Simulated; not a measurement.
# BN (P6_3/mmc): the gap up the ladder of methods, part 2 of 2

Aim: the gap of BN (P6_3/mmc) at several levels of theory on one structure, with the time that each takes.

Density functionals, hybrids and G0W0, plane waves, PAW. Known limits of the many-body steps: finite bands, screening cutoff and k mesh; no spin-orbit coupling in G0W0.

So far. Step 9 (G0W0@HSE06, 9×9×2 mesh, 107 empty bands, screening to …): Over 12 of 24 irreducible mesh points the G0W0 gap is 6.546 eV, from k = (0.333, 0.333, -0.500) to k = (0.111, 0.444, 0.000). The HSE06 gap of this run on the mesh is 5.746 eV. The two states that bound the G0W0 gap lie that far apart at the start, so the correction of the gap is 6.546 − 5.746 = +0.800 eV.

The database entry behind the starting cell differs from later determinations by our own check (about 0.3 % short, minor phase), so it need not match the best structure at ambient conditions.

In doubt: masses and optical values from hybrid runs of this build are listed as unsure (step 9), which bears on the screening that GW takes from such a start.

## Step 11: The ladder

Each gap is the least one over the points named; times are wall times on shared hosts, not benchmarks. A G0W0 time includes the run's own self-consistent start. Runs with listed points see these and the mesh alone, so an edge that moves elsewhere is missed. Rows marked * are further runs, not shown as steps, whose inputs differ from the G0W0 step on the same start in the columns given; solver thresholds can differ too. Symmetry makes (0.500, 0.000, 0.000) and (0.000, -0.500, 0.000) one point.

```csv
level,mesh,"files, cutoff","bands summed, screening",points,gap (eV),valence top,conduction bottom,least direct gap (eV),time
LDA,12×12×4,"soft_2 PAW, 420 eV",-,mesh and listed points,4.055,"(0.300, 0.300, 0.000)","(0.500, 0.000, 0.000)",4.523,3 s
PBEsol,12×12×4,"soft_2 PAW, 420 eV",-,mesh and listed points,4.145,"(0.300, 0.300, 0.000)","(0.500, 0.000, 0.000)",4.603,3 s
PBE,12×12×4,"soft_2 PAW, 420 eV",-,mesh and path,4.252,"(0.300, 0.300, 0.000)","(0.500, 0.000, 0.000)",4.664,7.5 s
HSE06,6×6×2,"soft_2 PAW, 420 eV",-,mesh and listed points,5.558,"(0.300, 0.300, 0.000)","(0.500, 0.000, 0.000)",6.073,11 s
PBE0,6×6×2,"soft_2 PAW, 420 eV",-,mesh and listed points,6.303,"(0.300, 0.300, 0.000)","(0.500, 0.000, 0.000)",6.826,9.2 s
DDH-PBE0,6×6×2,"soft_2 PAW, 420 eV",-,mesh and listed points,6.273,"(0.300, 0.300, 0.000)","(0.500, 0.000, 0.000)",6.795,11 s
G0W0@PBE*,9×9×2,"soft_2 PAW, 420 eV","45, 60 eV",13 of 24 irreducible mesh points,5.827,"(0.333, 0.333, -0.500)","(0.111, 0.444, 0.000)",6.179,9.5 s
G0W0@PBE*,9×9×2,"soft_2 PAW, 420 eV","115, 120 eV",12 of 24 irreducible mesh points,5.919,"(0.333, 0.333, -0.500)","(0.111, 0.444, 0.000)",6.258,15 s
G0W0@PBE,9×9×2,"soft_2 PAW, 420 eV","238, 200 eV",12 of 24 irreducible mesh points,6.066,"(0.333, 0.333, -0.500)","(0.111, 0.444, 0.000)",6.398,17 s
G0W0@PBE*,6×6×2,"soft_2 PAW, 420 eV","115, 120 eV",9 of 14 irreducible mesh points,5.786,"(0.333, 0.333, -0.500)","(0.000, -0.500, 0.000)",6.269,6.7 s
G0W0@HSE06,9×9×2,"soft_2 PAW, 420 eV","115, 120 eV",12 of 24 irreducible mesh points,6.546,"(0.333, 0.333, -0.500)","(0.111, 0.444, 0.000)",6.893,27 s
G0W0@LDA,9×9×2,"soft_2 PAW, 420 eV","115, 120 eV",12 of 24 irreducible mesh points,5.870,"(0.333, 0.333, -0.500)","(0.111, 0.444, 0.000)",6.207,8.9 s
```

## Step 12: Summary of results

```
LDA, over mesh and listed points                                   : 4.055 eV
PBEsol, over mesh and listed points                                : 4.145 eV
PBE, over mesh and path                                            : 4.252 eV
HSE06, over mesh and listed points                                 : 5.558 eV
PBE0, over mesh and listed points                                  : 6.303 eV
DDH-PBE0, over mesh and listed points                              : 6.273 eV
G0W0@PBE (238 bands, 9×9×2), over 12 of 24 irreducible mesh points : 6.066 eV
G0W0@HSE06, over 12 of 24 irreducible mesh points                  : 6.546 eV
G0W0@LDA, over 12 of 24 irreducible mesh points                    : 5.870 eV
known limits                                                       : finite bands, screening cutoff and k mesh; no spin-orbit coupling in G0W0
```

The rows run from 4.055 eV (LDA) to 6.546 eV (G0W0@HSE06). They differ in mesh, bands and screening cutoff of G0W0 and the points over which the gap was sought as well as in level, so only pairs that share these are like for like. PBEsol against LDA: 4.145 − 4.055 = +0.090 eV, with the same mesh, files and cutoff, and both edges at the same k points. PBE against PBEsol: 4.252 − 4.145 = +0.107 eV, with the same mesh, files and cutoff, and both edges at the same k points. PBE0 against HSE06: 6.303 − 5.558 = +0.745 eV, with the same mesh, files and cutoff, and both edges at the same k points. DDH-PBE0 against PBE0: 6.273 − 6.303 = −0.030 eV, with the same mesh, files and cutoff, and both edges at the same k points. G0W0@HSE06 against G0W0@PBE with 115 bands: 6.546 − 5.919 = +0.627 eV, with the same mesh, files and cutoffs, and both edges at the same k points. G0W0@LDA against G0W0@HSE06 with 115 bands: 5.870 − 6.546 = −0.676 eV, with the same mesh, files and cutoffs, and both edges at the same k points. The dielectric-dependent hybrid took 0.246 of exact exchange, against 0.25 in PBE0. G0W0@PBE (238 bands, 9×9×2) moves the gap of its own start on the mesh by 6.066 − 4.413 = +1.653 eV, between the same two levels. Over mesh and path, PBE puts the valence top at k = (0.300, 0.300, 0.000) and conduction bottom at k = (0.500, 0.000, 0.000), where no G0W0 correction was computed. The G0W0 gap over the whole zone is therefore not known from this run; at its settings it can only be equal to or under the 6.066 eV found, and no correction is carried over from another point. For the start itself the gap is 4.252 eV over mesh and path and 4.413 eV on the mesh of the G0W0 run, in runs that differ in mesh (12×12×4 and 9×9×2). G0W0@HSE06 moves the gap of its own start on the mesh by 6.546 − 5.746 = +0.800 eV, between the same two levels. Over mesh and listed points, HSE06 puts the valence top at k = (0.300, 0.300, 0.000) and conduction bottom at k = (0.500, 0.000, 0.000), where no G0W0 correction was computed. The G0W0 gap over the whole zone is therefore not known from this run; at its settings it can only be equal to or under the 6.546 eV found, and no correction is carried over from another point. For the start itself the gap is 5.558 eV over mesh and listed points and 5.746 eV on the mesh of the G0W0 run, in runs that differ in mesh (6×6×2 and 9×9×2). G0W0@LDA moves the gap of its own start on the mesh by 5.870 − 4.230 = +1.640 eV, between the same two levels. Over mesh and listed points, LDA puts the valence top at k = (0.300, 0.300, 0.000) and conduction bottom at k = (0.500, 0.000, 0.000), where no G0W0 correction was computed. The G0W0 gap over the whole zone is therefore not known from this run; at its settings it can only be equal to or under the 5.870 eV found, and no correction is carried over from another point. For the start itself the gap is 4.055 eV over mesh and listed points and 4.230 eV on the mesh of the G0W0 run, in runs that differ in mesh (12×12×4 and 9×9×2). For G0W0@PBE: from 45 bands and 60 eV to 238 bands and 200 eV the gap moves by 6.066 − 5.827 = +0.239 eV (rung by rung 5.827, 5.919, 6.066 eV); bands and screening cutoff rise together, so their parts are not told apart. A line in one over the bands through the two highest rungs gives 6.066 + (6.066 − 5.919) × 115 / (238 − 115) = 6.203 eV, and through the pair below 5.919 + (5.919 − 5.827) × 45 / (115 − 45) = 5.978 eV. The two differ by 0.225 eV, not under the 0.030 eV asked, so the law does not hold well over these rungs and the limit is not known. The other G0W0 rows are shown at one basis each (115 bands), so their distance from the limit is not known here. With the 6×6×2 mesh in place of the 9×9×2 mesh and all else as in the G0W0@PBE row with 115 bands, the gap differs by 5.786 − 5.919 = −0.133 eV, and that of the start by 4.295 − 4.413 = −0.118 eV; an edge lies at another k point, so this need not be the shift of one pair of states. The G0W0 runs are scalar-relativistic. G0W0@PBE runs of this series with other atomic data on the same mesh, not shown as steps, give 5.916 eV (hard PAW, 870 eV, 115 bands, screening to 120 eV; the table's row with the same empty bands and screening cutoff has 5.919 eV); where bands and cutoffs differ too, the part of the files is not isolated.

Wall times in the study that this comes from, which may hold more runs than are used here (BN, 4 atoms), all on 1 × NVIDIA H100 80GB HBM3 (shared by up to 6 runs) with 2 threads of AMD EPYC 7R13 (Zen 3), shared host:

| run | level | k-mesh | cutoff | empty bands | screening cutoff | frequencies | wall time |
| --- | --- | --- | --- | --- | --- | --- | --- |
| SCF and bands | PBE | 12×12×4 | 420 eV | – | – | – | 7.5 s |
| G0W0 | PBE | 9×9×2 | 420 eV | 230 | 200 eV | contour deformation | 17 s |
| SCF and bands | HSE06 | 6×6×2 | 420 eV | – | – | – | 11 s |
| G0W0 | PBE | 9×9×2 | 420 eV | 37 | 60 eV | contour deformation | 9.5 s |
| G0W0 | PBE | 9×9×2 | 420 eV | 107 | 120 eV | contour deformation | 15 s |
| G0W0 | PBE | 6×6×2 | 420 eV | 107 | 120 eV | contour deformation | 6.7 s |
| G0W0 | HSE06 | 9×9×2 | 420 eV | 107 | 120 eV | contour deformation | 27 s |
| G0W0 | PBE | 9×9×2 | 870 eV | 107 | 120 eV | contour deformation | 18 s |
| SCF and bands | PBE0 | 6×6×2 | 420 eV | – | – | – | 9.2 s |
| SCF and bands | LDA | 12×12×4 | 420 eV | – | – | – | 3 s |
| SCF and bands | PBEsol | 12×12×4 | 420 eV | – | – | – | 3 s |
| G0W0 | LDA | 9×9×2 | 420 eV | 107 | 120 eV | contour deformation | 8.9 s |
| SCF and bands | dielectric-dependent PBE0 | 6×6×2 | 420 eV | – | – | – | 11 s |

[Paths, hosts, dates, memory and timing lines, banners, echoed tables and standing remarks are left out of the program output.]

[Logs are printed without paths, hosts, clocks, repeated set-up lines and the standing remarks that a program may print on its own settings, such as how far it seeks lower states.]

[Runs of the session that timed out or met a known fault of the program may be left out.]

[Cells called generated may have been cut or substituted from an entry of the Crystallography Open Database or the Materials Project.]

[Hosts, paths, dates, database ids (printed as entryN), source tags and the programs' standing remarks are cut or masked in the printed files.]

[Where an RPA ε∞ is given, it is that of the G0W0 mesh and is not shown converged in it. Names of k-points follow the symmetry that the program found, which can be lower than the space group named. Band edges on a path are those of the sampled points; other points can move an edge, and change direct to indirect where valleys lie close.]

[Hybrid gaps are those of their k-mesh and are not shown converged in it.]
